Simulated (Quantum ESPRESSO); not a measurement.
# GdAlO3 (Pm-3m): the O K absorption edge, part 2 of 4

Aim: the near-edge shape at the O K edge of GdAlO3 (Pm-3m), and what the core hole does to it.

Quantum ESPRESSO 7.5; X-ray absorption near-edge structure, plane-wave PAW PBEsol, one-electron final states by a Lanczos continued fraction.

So far. Step 2 (The field without a hole): The mesh shows a gap of 2.94 eV, so the hole is first treated in a charged cell, without the excited electron. Step 3 (Spectrum without a core hole, O atom 3): Main maxima below 24 eV (height): 4.1 eV (1.81), 7.9 eV (1.27), 11.9 eV (2.10), 14.0 eV (1.69), 17.8 eV (0.93) and 19.2 eV (1.00). A K edge sees empty p states on the absorber.

### 6. The atom with a core hole

Level of this step: all-electron atom with a core hole and its PAW potential, PBEsol, scalar-relativistic (Quantum ESPRESSO).

The frozen core must hold the hole, so the absorber gets a data set of its own.

Input file O.pbesol-n-kjpaw-1sch.ld1.in:

```
&input
   title='O', zed=8., rel=1, iswitch=3, dft='PBESOL',
   config='1s1 2s2 2p5'
/
&inputp
   file_pseudopw='O.pbesol-n-kjpaw-1sch.UPF', author='',
   lpaw=.true.,
   pseudotype=3,
   lloc=-1,
   rcloc=1.1,
   which_augfun='PSQ',
   rmatch_augfun_nc=.true.,
   nlcc=.true.,
   new_core_ps=.true.,
   rcore=0.7,
   tm=.true.,
   zval=7,
   lgipaw_reconstruction=.true., use_paw_as_gipaw=.true.
/
4
2S  1  0  2.00  0.00  1.00  1.30  0.0
2S  1  0  0.00  1.00  1.00  1.30  0.0
2P  2  1  5.00  0.00  0.90  1.35  0.0
2P  2  1  0.00  0.05  0.90  1.35  0.0
```

Run with:

```
$ ld1.x < O.pbesol-n-kjpaw-1sch.ld1.in > O.pbesol-n-kjpaw-1sch.ld1.out
```

Output:

```text
     [... banner and references ...]
PAW data will be used for GIPAW calculation
     --------------------------- All-electron run ----------------------------

     O
     scalar relativistic calculation

     atomic number is  8.00
     dft =PBESOL   lsd =0 sic =0 latt =0  beta=0.20 tr2=1.0E-14
     Exchange-correlation= PBESOL
                           (   1   4  10   8   0   0   0)
     mesh =1095 r(mesh) =  99.04343 a.u. xmin = -7.00 dx = 0.01250
     1 Ry =  13.60569312 eV, c = 137.03599908

     n l     nl                  e(Ry)          e(Ha)          e(eV)
     1 0     1S 1( 1.00)       -42.0918       -21.0459      -572.6886
     2 0     2S 1( 2.00)        -1.9341        -0.9671       -26.3152
     2 1     2P 1( 5.00)        -0.8492        -0.4246       -11.5534

     final scf error:  7.9E-15 reached in  21 iterations

     Etot =    -110.333738 Ry,     -55.166869 Ha,   -1501.166979 eV

     Ekin =     109.962805 Ry,      54.981402 Ha,    1496.120178 eV
     Encl =    -271.267939 Ry,    -135.633970 Ha,   -3690.788338 eV
     Eh   =      64.057535 Ry,      32.028767 Ha,     871.547163 eV
     Exc  =     -13.086138 Ry,      -6.543069 Ha,    -178.045982 eV

     normalization and overlap integrals

     s(1S/1S) =  1.000000  <r> =   0.1927  <r2> =    0.0500  r(max) =   0.1266
     s(1S/2S) = -0.000242
     s(2S/2S) =  1.000000  <r> =   1.0681  <r2> =    1.3914  r(max) =   0.8151
     s(2P/2P) =  1.000000  <r> =   1.0976  <r2> =    1.6046  r(max) =   0.7104

     ------------------------ End of All-electron run ------------------------

     --------------------- Generating PAW atomic setup --------------------

      Generating local potential from pseudized AE potential:
      Matching radius rcloc =   1.1000

[...]
(   1   4  10   8   0   0   0)
     mesh =1095 r(mesh) =  99.04343 a.u. xmin = -7.00 dx = 0.01250
     1 Ry =  13.60569312 eV, c = 137.03599908

     n l     nl                  e(Ry)          e(Ha)          e(eV)
[...]
final scf error:  7.9E-15 reached in  21 iterations

     Etot =    -110.333738 Ry,     -55.166869 Ha,   -1501.166979 eV

     Ekin =     109.962805 Ry,      54.981402 Ha,    1496.120178 eV
     Encl =    -271.267939 Ry,    -135.633970 Ha,   -3690.788338 eV
     Eh   =      64.057535 Ry,      32.028767 Ha,     871.547163 eV
     Exc  =     -13.086138 Ry,      -6.543069 Ha,    -178.045982 eV

     normalization and overlap integrals

     s(1S/1S) =  1.000000  <r> =   0.1927  <r2> =    0.0500  r(max) =   0.1266
     s(1S/2S) = -0.000242
     s(2S/2S) =  1.000000  <r> =   1.0681  <r2> =    1.3914  r(max) =   0.8151
     s(2P/2P) =  1.000000  <r> =   1.0976  <r2> =    1.6046  r(max) =   0.7104

     ------------------------ End of All-electron run ------------------------

     ---------------------- Testing the pseudopotential ----------------------

     O
     scalar relativistic calculation

     atomic number is  8.00   valence charge is  7.00
     dft = SLA  PW   PSX  PSC   lsd =0 sic =0 latt =0  beta=0.20 tr2=1.0E-14
     mesh =1095 r(mesh) =  99.04343 xmin = -7.00 dx = 0.01250

     n l     nl             e AE (Ry)        e PS (Ry)    De AE-PS (Ry)
     1 0     2S   1( 2.00)       -1.93413       -1.93414        0.00000
     2 1     2P   1( 5.00)       -0.84916       -0.84916        0.00001

     eps = 4.7E-15  iter =  4

     Etot =    -110.333738 Ry,     -55.166869 Ha,   -1501.166979 eV
     Etotps =   -51.199817 Ry,     -25.599909 Ha,    -696.609003 eV

     Ekin =      48.281940 Ry,      24.140970 Ha,     656.909257 eV
     Encl =    -128.188770 Ry,     -64.094385 Ha,   -1744.097060 eV
     Ehrt =      41.793146 Ry,      20.896573 Ha,     568.624721 eV
     Ecxc =     -13.086134 Ry,      -6.543067 Ha,    -178.045921 eV
     (Ecc =      -0.074215 Ry,      -0.037107 Ha,      -1.009745 eV)

     ---------------------- End of pseudopotential test ----------------------
```

Elapsed: 0.62 s, on 1 MPI rank of Arm Neoverse V2, shared host; peak memory 0.12 GiB.

Removing the core electron and adding it to the valence shell costs the free atom 532.9 eV.

### 7. Supercell with FCH, O atom 3

The holes are 5.3 Å apart. The excited electron is left out and a uniform background balances the charge.

Input file scf.in:

```
&control
   calculation='scf', prefix='x', pseudo_dir='../pp', outdir='tmp', tprnfor=.true.
/
&system
   ibrav=0, nat=10, ntyp=4, nbnd=36
   ecutwfc=50, ecutrho=360
   occupations='fixed'
   tot_charge=1
/
&electrons
   conv_thr=1.0e-07, electron_maxstep=120
   mixing_beta=0.5
/
ATOMIC_SPECIES
Gd 1.0 Gd.pbesol-spdn-kjpaw.UPF
Al 1.0 Al.pbesol-nl-kjpaw.UPF
O0 1.0 O.pbesol-n-kjpaw-1sch.UPF
O 1.0 O.pbesol-n-kjpaw.UPF
CELL_PARAMETERS angstrom
  3.73532800 0.00000000 3.73532800
  0.00000000 3.73532800 3.73532800
  -3.73532800 -3.73532800 0.00000000
ATOMIC_POSITIONS crystal
Gd   0.00000000 0.00000000 0.00000000
Gd   0.50000000 0.50000000 0.50000000
Al   0.25000000 0.25000000 0.75000000
Al   0.75000000 0.75000000 0.25000000
O0   0.00000000 0.00000000 0.50000000
O    0.50000000 0.50000000 0.00000000
O    0.50000000 0.00000000 0.00000000
O    0.00000000 0.50000000 0.50000000
O    0.00000000 0.50000000 0.00000000
O    0.50000000 0.00000000 0.50000000
K_POINTS automatic
4 4 4 0 0 0
```

Run with:

```
$ OMP_NUM_THREADS=1 mpirun --oversubscribe --bind-to none -np 4 pw.x -nk 4 -in scf.in > scf.out
```

Output:

```text
     [... banner and references ...]
[banner, memory and clock lines left out]
using ibrav=0 with symmetry is DISCOURAGED, use correct ibrav instead

     G-vector sticks info

     bravais-lattice index     =            0
     lattice parameter (alat)  =       9.9826  a.u.
     unit-cell volume          =     703.4169 (a.u.)^3
     number of atoms/cell      =           10
     number of atomic types    =            4
     number of electrons       =        64.00
     number of Kohn-Sham states=           36
     kinetic-energy cutoff     =      50.0000  Ry
     charge density cutoff     =     360.0000  Ry
     scf convergence threshold =      1.0E-07
     mixing beta               =       0.5000
     number of iterations used =            8  plain     mixing
     Exchange-correlation= SLA  PW   PSX  PSC
                           (   1   4  10   8   0   0   0)

     celldm(1)=   9.982576  celldm(2)=   0.000000  celldm(3)=   0.000000
     celldm(4)=   0.000000  celldm(5)=   0.000000  celldm(6)=   0.000000

     crystal axes: (cart. coord. in units of alat)
               a(1) = (   0.707107   0.000000   0.707107 )
               a(2) = (   0.000000   0.707107   0.707107 )
               a(3) = (  -0.707107  -0.707107   0.000000 )

     reciprocal axes: (cart. coord. in units 2 pi/alat)
               b(1) = (  0.707107 -0.707107  0.707107 )
               b(2) = ( -0.707107  0.707107  0.707107 )
               b(3) = ( -0.707107 -0.707107  0.707107 )

     PseudoPot. #1 for Gd:     Pseudo is Projector augmented-wave + core cor, Zval = 11.0

     PseudoPot. #2 for Al:     Pseudo is Projector augmented-wave + core cor, Zval =  3.0

     ../pp/O.pbesol-n-kjpaw-1sch.UPF
[...]
Davidson diagonalization with overlap
     ethr =  5.41E-10,  avg # of iterations =  5.3

     total energy              =   -1435.51396697 Ry
     estimated scf accuracy    <       0.00000013 Ry

     iteration # 26     ecut=    50.00 Ry     beta= 0.50
     Davidson diagonalization with overlap
     ethr =  1.97E-10,  avg # of iterations =  3.1

     End of self-consistent calculation

          k = 0.0000 0.0000 0.0000 (  4279 PWs)   bands (ev):

   -31.7704 -31.7230 -11.4425  -9.6358  -9.6358  -9.4194  -9.2235  -9.2235
    -9.1845  -6.9672  -5.7607  -5.7607  -4.9675  -4.8467   1.4580   3.6301
     3.6301   4.7519   6.6266   6.6266   7.5534   8.0987   8.5742   8.5742
     9.4950   9.8175  10.3613  10.3613  10.6500  11.2983  11.2983  11.3142
    13.9912  14.0551  15.4467  15.9681

     [... bands of 12 further k-points ...]

     highest occupied, lowest unoccupied level (ev):    11.3142   13.9912

!    total energy              =   -1435.51396697 Ry
     total all-electron energy =    -46902.512264 Ry
     estimated scf accuracy    <       0.00000001 Ry

     The total energy is the sum of the following terms:
     one-electron contribution =     -32.00652590 Ry
     hartree contribution      =      63.74604925 Ry
     xc contribution           =    -176.27256987 Ry
     ewald contribution        =    -319.29866532 Ry
     one-center paw contrib.   =    -971.68225513 Ry

     convergence has been achieved in  26 iterations

     Forces acting on atoms (cartesian axes, Ry/au):

     atom    1 type  1   force =     0.00000000   -0.00000000   -0.00000000
     atom    2 type  1   force =     0.00000000    0.00000000   -0.00000000
     atom    3 type  2   force =     0.00000000   -0.00000000    0.12135027
[...]
atom    9 type  4   force =    -0.00000000   -0.00000000    0.00000000
     atom   10 type  4   force =     0.00000000   -0.00000000   -0.00000000

     Total force =     0.171615     Total SCF correction =     0.000021

     XML data file, charge density, pseudopotentials, collected wavefunctions
```

It took 51 s on 4 MPI ranks; peak memory 0.19 GiB; 3.4 min of CPU time.

Energy with the hole: -638141.189 eV, cores included.

### 8. Spectrum with FCH, O atom 3

The Lanczos recursion gives the spectrum without computing empty bands; each polarisation needs a run of its own on the full k mesh. xe0 is set between filled and empty states, and states below it are cut. The file of filecore holds the core orbital, taken from the hole-free data set.

Input file xspectra.in:

```
&input_xspectra
   calculation='xanes_dipole', edge='K'
   prefix='x', outdir='tmp', xiabs=3, xe0=12.6527
   xonly_plot=.false., x_save_file='xanes.sav'
   xniter=3000, xcheck_conv=20, xerror=0.005
   xcoordcrys=.false., xepsilon(1)=1, xepsilon(2)=0, xepsilon(3)=0
/
&plot
   xnepoint=413, xemin=-10, xemax=45, terminator=.true., cut_occ_states=.true.
   xgamma=0.4
/
&pseudos
   filecore='../O.wfc'
/
&cut_occ
   cut_desmooth=0.1, cut_stepl=0.05, cut_stepu=0.05, cut_ierror=1e-5
/
5 5 5 0 0 0
```

xspectra_1.in, as its differences from xspectra.in of step 8:

```diff
@@ -5,3 +5,3 @@
    xniter=3000, xcheck_conv=20, xerror=0.005
-   xcoordcrys=.false., xepsilon(1)=1, xepsilon(2)=0, xepsilon(3)=0
+   xcoordcrys=.false., xepsilon(1)=0, xepsilon(2)=0, xepsilon(3)=1
 /
```

Run with:

```
$ OMP_NUM_THREADS=1 mpirun --oversubscribe --bind-to none -np 4 xspectra.x -nk 4 -in xspectra.in > xspectra.out
```

Output:

```text
     [... banner and references ...]
Reading input_file

     calculation: xanes_dipole

     xepsilon  [cartesian coordinates]:   1.000000   0.000000   0.000000

     xonly_plot: FALSE
        => complete calculation: Lanczos + spectrum plot

     filecore (core-wavefunction file): ../O.wfc

     main plot parameters:
        cut_occ_states: TRUE
        gamma_mode:  constant
        -> using xgamma [eV]:  0.40
        xemin [eV]: -10.00
        xemax [eV]:  45.00
        xnepoint:  413
        xe0 [eV]:  12.652700 (energy zero read in input file)

     WARNING: variable ef_r is obsolete

                      Reading SCF save directory: x.save

     tmp/x.save/

     Exchange-correlation= PBESOL
                           (   1   4  10   8   0   0   0)

     G-vector sticks info

                           Getting the Fermi energy

     From SCF save directory:
        ehomo [eV]:   11.3142 (highest occupied level)
        elumo [eV]:   13.9912 (lowest occupied level)
        ef    [eV]:   11.3142

     -> ef (in eV) will be written in x_save_file

                           Energy zero of the spectrum

     -> ef will NOT be used as energy zero of the spectrum
       (because xe0 read in input file)

     G-vector sticks info

     bravais-lattice index     =            0
     lattice parameter (alat)  =       9.9826  a.u.
     unit-cell volume          =     703.4169 (a.u.)^3
     number of atoms/cell      =           10
     number of atomic types    =            4
     number of electrons       =        64.00
     number of Kohn-Sham states=           36
     kinetic-energy cutoff     =      50.0000  Ry
     charge density cutoff     =     360.0000  Ry
     Exchange-correlation= PBESOL
                           (   1   4  10   8   0   0   0)

     celldm(1)=   9.982576  celldm(2)=   0.000000  celldm(3)=   0.000000
     celldm(4)=   0.000000  celldm(5)=   0.000000  celldm(6)=   0.000000

     crystal axes: (cart. coord. in units of alat)
               a(1) = (   0.707107   0.000000   0.707107 )
               a(2) = (   0.000000   0.707107   0.707107 )
               a(3) = (  -0.707107  -0.707107   0.000000 )

     reciprocal axes: (cart. coord. in units 2 pi/alat)
               b(1) = (  0.707107 -0.707107  0.707107 )
               b(2) = ( -0.707107  0.707107  0.707107 )
               b(3) = ( -0.707107 -0.707107  0.707107 )

     PseudoPot. #1 for Gd:     Pseudo is Projector augmented-wave + core cor, Zval = 11.0

     PseudoPot. #2 for Al:     Pseudo is Projector augmented-wave + core cor, Zval =  3.0

     ../pp/O.pbesol-n-kjpaw-1sch.UPF
     Pseudo is Projector augmented-wave + core cor, Zval =  7.0
     Shape of augmentation charge: PSQ
     Using radial grid of 1095 points,  4 beta functions with:
                l(1) =   0
                l(2) =   0
                l(3) =   1
                l(4) =   1
     Q(r) pseudized with 0 coefficients

     ../pp/O.pbesol-n-kjpaw.UPF
     Pseudo is Projector augmented-wave + core cor, Zval =  6.0
     Shape of augmentation charge: PSQ
     Using radial grid of 1095 points,  4 beta functions with:
                l(1) =   0
                l(2) =   0
                l(3) =   1
                l(4) =   1
     Q(r) pseudized with 0 coefficients

     atomic species   valence    mass     pseudopotential
     Gd               11.00     1.00000     Gd( 1.00)
     Al                3.00     1.00000     Al( 1.00)
     O0                7.00     1.00000     O ( 1.00)
     O                 6.00     1.00000     O ( 1.00)

     16 Sym. Ops., with inversion, found

   Cartesian axes

     site n.     atom                  positions (alat units)
         1        Gd     tau(   1) = (   0.0000000   0.0000000   0.0000000  )
         2        Gd     tau(   2) = (   0.0000000   0.0000000   0.7071068  )
         3        Al     tau(   3) = (  -0.3535534  -0.3535534   0.3535534  )
         4        Al     tau(   4) = (   0.3535534   0.3535534   1.0606602  )
         5        O0     tau(   5) = (  -0.3535534  -0.3535534   0.0000000  )
         6        O      tau(   6) = (   0.3535534   0.3535534   0.7071068  )
         7        O      tau(   7) = (   0.3535534   0.0000000   0.3535534  )
         8        O      tau(   8) = (  -0.3535534   0.0000000   0.3535534  )
         9        O      tau(   9) = (   0.0000000   0.3535534   0.3535534  )
        10        O      tau(  10) = (   0.0000000  -0.3535534   0.3535534  )

     number of k points=   125

     Number of k-points >= 100: set verbosity='high' to print them.

     Dense  grid:    81211 G-vectors     FFT dimensions: (  64,  64,  64)

     Smooth grid:    33487 G-vectors     FFT dimensions: (  48,  48,  48)

     The potential is recalculated from file :
     tmp/x.save/charge-density

     Starting wfcs are   58 atomic wfcs
     Checking if some PAW data can be deallocated...

               Reading core wavefunction file for the absorbing atom

     ../O.wfc successfully read

                              Attributing the PAW radii
                     for the absorbing atom [units: Bohr radius]

        PAW proj 1: r_paw(l= 0)= 1.95  (1.5*r_cut)
        PAW proj 2: r_paw(l= 0)= 1.95  (1.5*r_cut)
        PAW proj 3: r_paw(l= 1)= 2.03  (1.5*r_cut)
        PAW proj 4: r_paw(l= 1)= 2.03  (1.5*r_cut)

        NB: The calculation will not necessary use all these r_paw values.
            - For a edge in the electric-dipole approximation,
              only the r_paw(l=1) values are used.
            - For a K edge in the electric-quadrupole approximation,
              only the r_paw(l=2) values are used.

            - For a L2 or L3 edge in the electric-quadrupole approximation,

              all projectors (s, p and d) are used.

                          Starting XANES calculation
                     in the electric dipole approximation

     Method of calculation based on the Lanczos recursion algorithm
        - STEP 1: Construction of a kpoint-dependent Lanczos basis,
          in which the Hamiltonian is tridiagonal (each 'iter'
          corresponds to the calculation of one more Lanczos vector)
        - STEP 2: Calculation of the cross-section as a continued fraction
          averaged over the k-points.

     ... Begin STEP 1 ...

        Radial transition matrix element(s) used in the calculation of the
        initial vector of the Lanczos basis (|tilde{phi}_abs> normalized)
        | For PAW proj. (l=1) #1: radial matrix element =   0.159558625
        | For PAW proj. (l=1) #2: radial matrix element =   0.204266769

NB: the    32 k-point are not all listed below because npool=  4
        |-------------------------------------------------------------
        ! k-point #     1:  ( 0.0000,  0.0000,  0.0000),  0.0160,   1
        |-------------------------------------------------------------
 okvan= T
        |   Norm of the initial Lanczos vector: 0.11043036E+00
        |   Estimated error at iter     20:   1.00555910
        |   Estimated error at iter     40:   0.61032159
        |   Estimated error at iter     60:   0.15300504
        |   Estimated error at iter     80:   0.08076716
        |   Estimated error at iter    100:   0.03226963
[...]
!   => CONVERGED at iter    140 with error=  0.00045575
        |-------------------------------------------------------------
        ! k-point #     2:  (-0.1414, -0.1414,  0.1414),  0.0160,   1
        |-------------------------------------------------------------
 okvan= T
        |   Norm of the initial Lanczos vector: 0.11037234E+00
[...]
!   => CONVERGED at iter    360 with error=  0.00354919
        |-------------------------------------------------------------
     [... 29 further k-points ...]
        ! k-point #    32:  (-0.1414, -0.1414,  0.4243),  0.0160,   1
        |-------------------------------------------------------------
 okvan= T
        |   Norm of the initial Lanczos vector: 0.11038085E+00
[...]
|   Estimated error at iter    340:   0.00602982
        |   Estimated error at iter    360:   0.00797333
        |   Estimated error at iter    380:   0.00821211
        !   => CONVERGED at iter    400 with error=  0.00404211

     Results of STEP 1 successfully written in x_save_file
     x_save_file name:
     ->  xanes.sav
     x_save_file version:  2

     ... End STEP 1 ...

     ... Begin STEP 2 ...

     The spectrum is calculated using the following parameters:
        xe0 [eV]:   12.6527
        the occupied states are elimintate from the spectrum
        xemin [eV]: -10.00
        xemax [eV]:  45.00
        xnepoint:  413
        constant broadening parameter [eV]:    0.400
        Core level energy [eV]:  -543.1
         (from electron binding energy of neutral atoms in X-ray data booklet)

     Cross-section successfully written in xanes.dat

     ... End STEP 2 ...

                                END JOB XSpectra
```

It took 73 s on 4 MPI ranks; peak memory 0.14 GiB.

The O K spectrum, O atom 3, full core hole (charged cell) (energy from the lowest empty level; intensity scaled to a mean of 1 over the first 20 eV; the points at xe0, where the cut of filled states can leave a spike, are interpolated):

| E (eV) | intensity |
| --- | --- |
| -2.0 | 0.04 |
| -1.5 | 0.05 |
| -1.0 | 0.07 |
| -0.5 | 0.09 |
| 0.0 | 0.13 |
| 0.5 | 0.23 |
| 1.0 | 0.41 |
| 1.5 | 0.78 |
| 2.0 | 1.23 |
| 2.5 | 1.57 |
| 3.0 | 1.70 |
| 3.5 | 1.21 |
| 4.0 | 0.81 |
| 4.5 | 0.55 |
| 5.0 | 0.40 |
| 5.5 | 0.42 |
| 6.0 | 0.62 |
| 6.5 | 0.95 |
| 7.0 | 1.14 |
| 7.5 | 1.56 |
| 8.0 | 1.41 |
| 8.5 | 1.30 |
| 9.0 | 1.45 |
| 9.5 | 2.35 |
| 10.0 | 2.48 |
| 10.5 | 2.57 |
| 11.0 | 1.93 |
| 11.5 | 1.40 |
| 12.0 | 1.35 |
| 12.5 | 0.96 |
| 13.0 | 0.94 |
| 13.5 | 0.97 |
| 14.0 | 0.77 |
| 14.5 | 0.52 |
| 15.0 | 0.41 |
| 15.5 | 0.37 |
| 16.0 | 0.35 |
| 16.5 | 0.38 |
| 17.0 | 0.60 |
| 17.5 | 0.69 |
| 18.0 | 0.73 |
| 18.5 | 0.72 |
| 19.0 | 0.76 |
| 19.5 | 0.69 |
| 20.0 | 0.60 |
| 20.5 | 0.49 |
| 21.0 | 0.43 |
| 21.5 | 0.40 |
| 22.0 | 0.35 |
| 22.5 | 0.37 |
| 23.0 | 0.43 |
| 23.5 | 0.53 |
| 24.0 | 0.76 |
| 24.5 | 0.93 |
| 25.0 | 0.87 |
| 25.5 | 0.66 |
| 26.0 | 0.62 |
| 26.5 | 0.55 |
| 27.0 | 0.56 |
| 27.5 | 0.59 |
| 28.0 | 0.67 |
| 28.5 | 0.58 |
| 29.0 | 0.61 |
| 29.5 | 0.62 |
| 30.0 | 0.60 |
| 30.5 | 0.50 |
| 31.0 | 0.50 |
| 31.5 | 0.57 |
| 32.0 | 0.59 |

Main maxima below 24 eV (height): 2.9 eV (1.73), 7.6 eV (1.61), 10.3 eV (2.67), 13.4 eV (0.98) and 19.1 eV (0.77). 

The hole costs E(hole) − E(ground) = 523.15 eV, and the lowest empty level of the hole cell lies at 13.99 eV, which puts the zero at 537.14 eV. One term is added: -8.91 eV, since the hole is spin-paired here and a spin-polarised one costs that much less in the free atom (computed apart). The photon energy is then 528.23 eV. The functional and the charged cell's background leave an error in such absolute values: in the free atom PBEsol prices this hole 2.1 eV below PBE (computed apart), and PBE is itself good to a few eV.

(Part 2 of 4 ends here.)

[Banner, clock and machine lines of the logs are left out without a mark of their own.]

[Logs are printed without paths, hosts, clocks, repeated set-up lines and the standing remarks that a program may print on its own settings, such as how far it seeks lower states.]

[Hosts, paths, dates, database ids (printed as entryN), source tags and the programs' standing remarks are cut or masked in the printed files.]

[Lists of maxima count a maximum above −3 eV only where it reaches 4 % of the highest in the window and stands out from its surroundings by 2 % of it (1.5 % where it reaches 55 %); shoulders and weaker maxima are passed over, and of the rest the first, up to two pre-edge ones and the few strongest are named.]
